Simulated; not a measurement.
# Trilayer ZrBr: surface electronic structure, part 4 of 4

Aim: the bands that angle-resolved photoemission would see on trilayer ZrBr, and the vacuum level.

DFT, PBEsol, plane-wave PAW, default files, scalar-relativistic (the session's first sound run).

So far, work function, upper face (eV): step 3 (relaxing the atoms, PBEsol) 4.05; step 4 (bands by layer, PBEsol) 4.05; step 5 (with spin–orbit coupling, PBEsol spin-orbit) 4.04; step 6 (before relaxation, PBEsol) 4.14.

### Step 7. Other settings: hamiltonian.pseudopotentials = {"kind": "nc"}

This step: DFT, PBEsol, plane-wave PAW, default files, scalar-relativistic; changed: hamiltonian.pseudopotentials = {"kind": "nc"}.

Some settings are changed to see whether the read-outs move.

Input file input.yaml:

```yaml
crystal:
  lattice:
    - [3.3538514489, 0.0, 0.0]
    - [-1.6769257244, 2.9045205553, 0.0]
    - [0.0, 0.0, 41.319028207]
  atoms:
    - { symbol: Br, position: [0.3333333333, 0.6666666667, 0.8018483594] }
    - { symbol: Zr, position: [0.6666666667, 0.3333333333, 0.7553429471] }
    - { symbol: Zr, position: [0.3333333333, 0.6666666667, 0.6959278141] }
    - { symbol: Br, position: [0.6666666667, 0.3333333333, 0.6496392191] }
    - { symbol: Br, position: [0.3333333333, 0.6666666667, 0.5759547866] }
    - { symbol: Zr, position: [0.6666666667, 0.3333333333, 0.5296743472] }
    - { symbol: Zr, position: [0.3333333333, 0.6666666667, 0.4703256528] }
    - { symbol: Br, position: [0.6666666667, 0.3333333333, 0.4240452134] }
    - { symbol: Br, position: [0.3333333333, 0.6666666667, 0.3503607809] }
    - { symbol: Zr, position: [0.6666666667, 0.3333333333, 0.3040721859] }
    - { symbol: Zr, position: [0.3333333333, 0.6666666667, 0.2446570529] }
    - { symbol: Br, position: [0.6666666667, 0.3333333333, 0.1981516406] }
kpoints:
  mp_grid: { grid: [12, 12, 1] }
scf:
  occupations: { method: fermi_dirac, width: 0.05 }
  n_extra_bands: 15
hamiltonian:
  xc: pbesol
  pseudopotentials: { kind: nc }
output:
  forces: true
  write_potential: true
  volumetric_format: []
  dos:
    projected: true
    de: 0.05
    e_range: [-30, 12]
    method: { smearing: { sigma: 0.15, scheme: gaussian } }
```

Run with:

```bash
$ dft run input.yaml --threads 4 --pin off --max-ram 14336MiB --backend cpu --events-out ev --progress --plain --runs-dir out
```

Numbers of over 12 decimals in the logs are rounded to 6 here.

Output:

```text
[...]
Crystal: 12 atoms, lattice volume = 402.502 Å³
Basis set: ecut = 897.975746 eV, 24591 PW (Γ), exchange–correlation on 72×72×810 points (8 copies of the dense FFT grid, shifted against one another)
Bands: 72, of which v1, the nominal top of the filled ones, is band 57 counted from 1 (56 counted from 0)
Symmetry: 12 space group operations
[...]
k-points: 19 of 144
[...]
SCF iter   1: F=—  HF=-10842.716086 eV  |F-HF|=—  |Δ(HF+E_count)|=         —  Δρ=2.68e-2  dr2=2.66e1  ethr=3.10e-3  ⟨swp⟩=8.7  Hψ=7048  notcnv=0  defer=6
[...]
SCF iter   9: F=-10838.553894 eV  HF=-10838.553894 eV  |F-HF|=5.21e-8  |Δ(HF+E_count)|=   2.80e-8  Δρ=2.65e-6  dr2=6.86e-8  ethr=8.77e-11  ⟨swp⟩=26.2  Hψ=15759  notcnv=0
SCF 1 converged in 9 iterations: F = -10838.553894 eV  dr2 = 6.86e-8
[...]
SCF converged after 9 iterations
Free energy (F): -10838.553894 eV
[...]
Internal energy: -10838.491080 eV  (E = F + TS)
E sigma→0 (E₀):  -10838.522487 eV
Entropy (-TS):   -0.062814 eV (-5.235 meV/atom)
Fermi energy:    6.291713 eV
[...]
--- Forces (eV/Å), atoms counted from 1 ---
  atom   1  Br    -0.00000000     0.00000000     0.09542440
  atom   2  Zr     0.00000000     0.00000000     0.06990563
  atom   3  Zr     0.00000000    -0.00000000     0.02930634
  atom   4  Br     0.00000000    -0.00000000    -0.01656881
  atom   5  Br     0.00000000     0.00000000     0.02227752
  atom   6  Zr     0.00000000     0.00000000    -0.00720999
  atom   7  Zr     0.00000000    -0.00000000     0.00720999
  atom   8  Br    -0.00000000    -0.00000000    -0.02227752
  atom   9  Br    -0.00000000     0.00000000     0.01656881
  atom  10  Zr     0.00000000     0.00000000    -0.02930634
  atom  11  Zr     0.00000000    -0.00000000    -0.06990563
  atom  12  Br     0.00000000    -0.00000000    -0.09542440
  max |Σ_I F_I| component: 1.16e-16 eV/Å
--- Band table (eV; the first three rows and the last of 19) ---
  k-point 0: bands = [... 53 lower, 4.9220, 6.9592, 6.9642, 6.9818, 6.9969, 6.9969, 7.0034, 7.0034, ... 11 higher]
  k-point 1: bands = [... 53 lower, 4.9660, 6.7814, 6.7892, 6.7996, 6.8130, 6.8177, 6.8246, 7.0365, ... 11 higher]
  k-point 2: bands = [... 53 lower, 5.0824, 6.3527, 6.3817, 6.3998, 6.4214, 6.4276, 6.4384, 7.2162, ... 11 higher]
  k-point 18: bands = [... 53 lower, 5.5731, 5.5731, 5.5989, 5.5989, 6.9485, 7.0400, 7.1919, 7.1977, ... 11 higher]
```

The job ended after 44 s (4 threads of Arm Neoverse V1, shared host; peak memory 2.7 GiB; 2.7 min of CPU time).

This step gave:

* free energy: -10838.5539 eV
* energy at zero smearing: -10838.5225 eV
* smearing term TS: 0.06281 eV
* Fermi energy: 6.292 eV
* share of occupied states in no projected shell: 0.0071 of the occupied states in the window
* DOS at the Fermi level: 7.187 states/eV/cell
* work function, upper face: 4.043 eV
* work function, lower face: 4.043 eV

Simulated valence spectra by photon energy, shown to 13 eV, since a deeper line would dwarf them at some energies; the 100 % can be that line's tail at the edge; this run's widths, added to any smearing of the DOS itself: Gaussian 0.15 eV, Lorentzian 0.1 eV plus 0.03 an eV of depth. Intensity against binding energy, zero at the Fermi level; values in % of the maximum within 13 eV:

| binding energy (eV) | 21.2 eV | 100 eV | 1486.7 eV | 8047.8 eV |
| --- | --- | --- | --- | --- |
| -1.0 | 1.11 | 1.02 | 1.02 | 0.856 |
| -0.5 | 2.15 | 1.72 | 1.66 | 1.17 |
| 0.0 | 27.6 | 17.6 | 15.9 | 6.37 |
| 0.5 | 44.5 | 28.5 | 26.0 | 10.6 |
| 1.0 | 99.5 | 64.8 | 59.1 | 26.0 |
| 1.5 | 90.6 | 62.5 | 56.4 | 29.8 |
| 2.0 | 34.9 | 33.2 | 30.5 | 28.9 |
| 2.5 | 11.7 | 12.7 | 12.6 | 12.0 |
| 3.0 | 33.7 | 37.1 | 39.0 | 36.4 |
| 3.5 | 47.3 | 52.4 | 55.5 | 52.1 |
| 4.0 | 45.4 | 49.4 | 54.2 | 51.9 |
| 4.5 | 58.3 | 62.8 | 71.4 | 70.7 |
| 5.0 | 78.7 | 99.4 | 93.0 | 93.4 |
| 5.5 | 53.1 | 65.0 | 66.5 | 69.2 |
| 6.0 | 45.6 | 55.7 | 56.4 | 56.8 |
| 6.5 | 48.8 | 53.7 | 61.9 | 61.8 |
| 7.0 | 16.0 | 17.0 | 21.1 | 21.3 |
| 7.5 | 3.64 | 4.36 | 5.02 | 5.34 |
| 8.0 | 1.78 | 2.41 | 2.68 | 3.05 |
| 8.5 | 1.12 | 1.74 | 1.90 | 2.31 |
| 9.0 | 0.791 | 1.42 | 1.54 | 2.00 |
| 9.5 | 0.595 | 1.26 | 1.35 | 1.88 |
| 10.0 | 0.468 | 1.20 | 1.26 | 1.87 |
| 10.5 | 0.379 | 1.19 | 1.23 | 1.94 |
| 11.0 | 0.314 | 1.23 | 1.25 | 2.08 |
| 11.5 | - | 1.33 | 1.31 | 2.30 |
| 12.0 | - | 1.48 | 1.42 | 2.63 |
| 12.5 | - | 1.72 | 1.60 | 3.11 |

Spectra as before, but with a recipe of its own (widths, and in some runs the light), which changes peak heights and what is resolved: Gaussian 0.15 eV, Lorentzian 0.1 eV plus 0.03 times the binding energy, linear light, analyser at 54.7°, emission 0° from the normal, Fermi edge at 77 K; some photon energies differ too.

The two runs compared:

| quantity | this run | base run | difference |
| --- | --- | --- | --- |
| work function, upper face (eV) | 4.0431 | 4.0465 | -0.00340 |
| work function, lower face (eV) | 4.0431 | 4.0465 | -0.00340 |
| DOS at the Fermi level (states/eV/cell) | 7.1866 | 7.1893 | -0.00270 |

The work function move by 0.00 eV at most against the base run, so this change doesn't matter for them.

### Step 8. What came out

| Property | Result |
| --- | --- |
| work function | 4.05 eV |
| Zr 4d centre of the filled part above −10 eV, from the plotted curve, middle | -2.00 eV |
| Zr 4d centre of the filled part above −10 eV, from the plotted curve, layer 3 | -2.00 eV |

The Fermi level of trilayer ZrBr lies 4.05 eV below the vacuum. At 21.2 eV the valence spectrum has its highest listed peaks within 10.8 eV at 1.1 eV (Zr 4d), 3.7 eV (Br 4p), 5.0 eV (Br 4p) and 6.2 eV (Br 4p). At 1486.7 eV the valence spectrum has its highest listed peaks within 13 eV at 1.2 eV (Zr 4d), 3.8 eV (Br 4p), 4.9 eV (Br 4p) and 6.2 eV (Br 4p), and the deeper Zr 4p line at 26.9 eV is higher still (without the spin–orbit splitting that a measurement shows). The shell named is the one with most of the intensity, cross sections included, not always the one with most states there. In the main run, from 1486.7 eV towards hard X-rays the Br 4s share grows by 10 points, as its cross section falls more slowly with photon energy than those of the shells it gains on. With spin-orbit coupling on, the work function stays within 0.02 eV. With the starting cell and positions, the work function moves from 4.05 to 4.14 eV. The structure comes from a computed Materials Project entry, not from a measurement.

[Logs are printed without paths, hosts, clocks, repeated set-up lines and the standing remarks that a program may print on its own settings, such as how far it seeks lower states.]

[Hosts, paths, dates, database ids (printed as entryN), source tags and the programs' standing remarks are cut or masked in the printed files.]

[Maps of the electrostatic potential energy from the program leave out the sawtooth potential of an applied field or a dipole correction, so their vacuum need not be flat; work functions include it.]
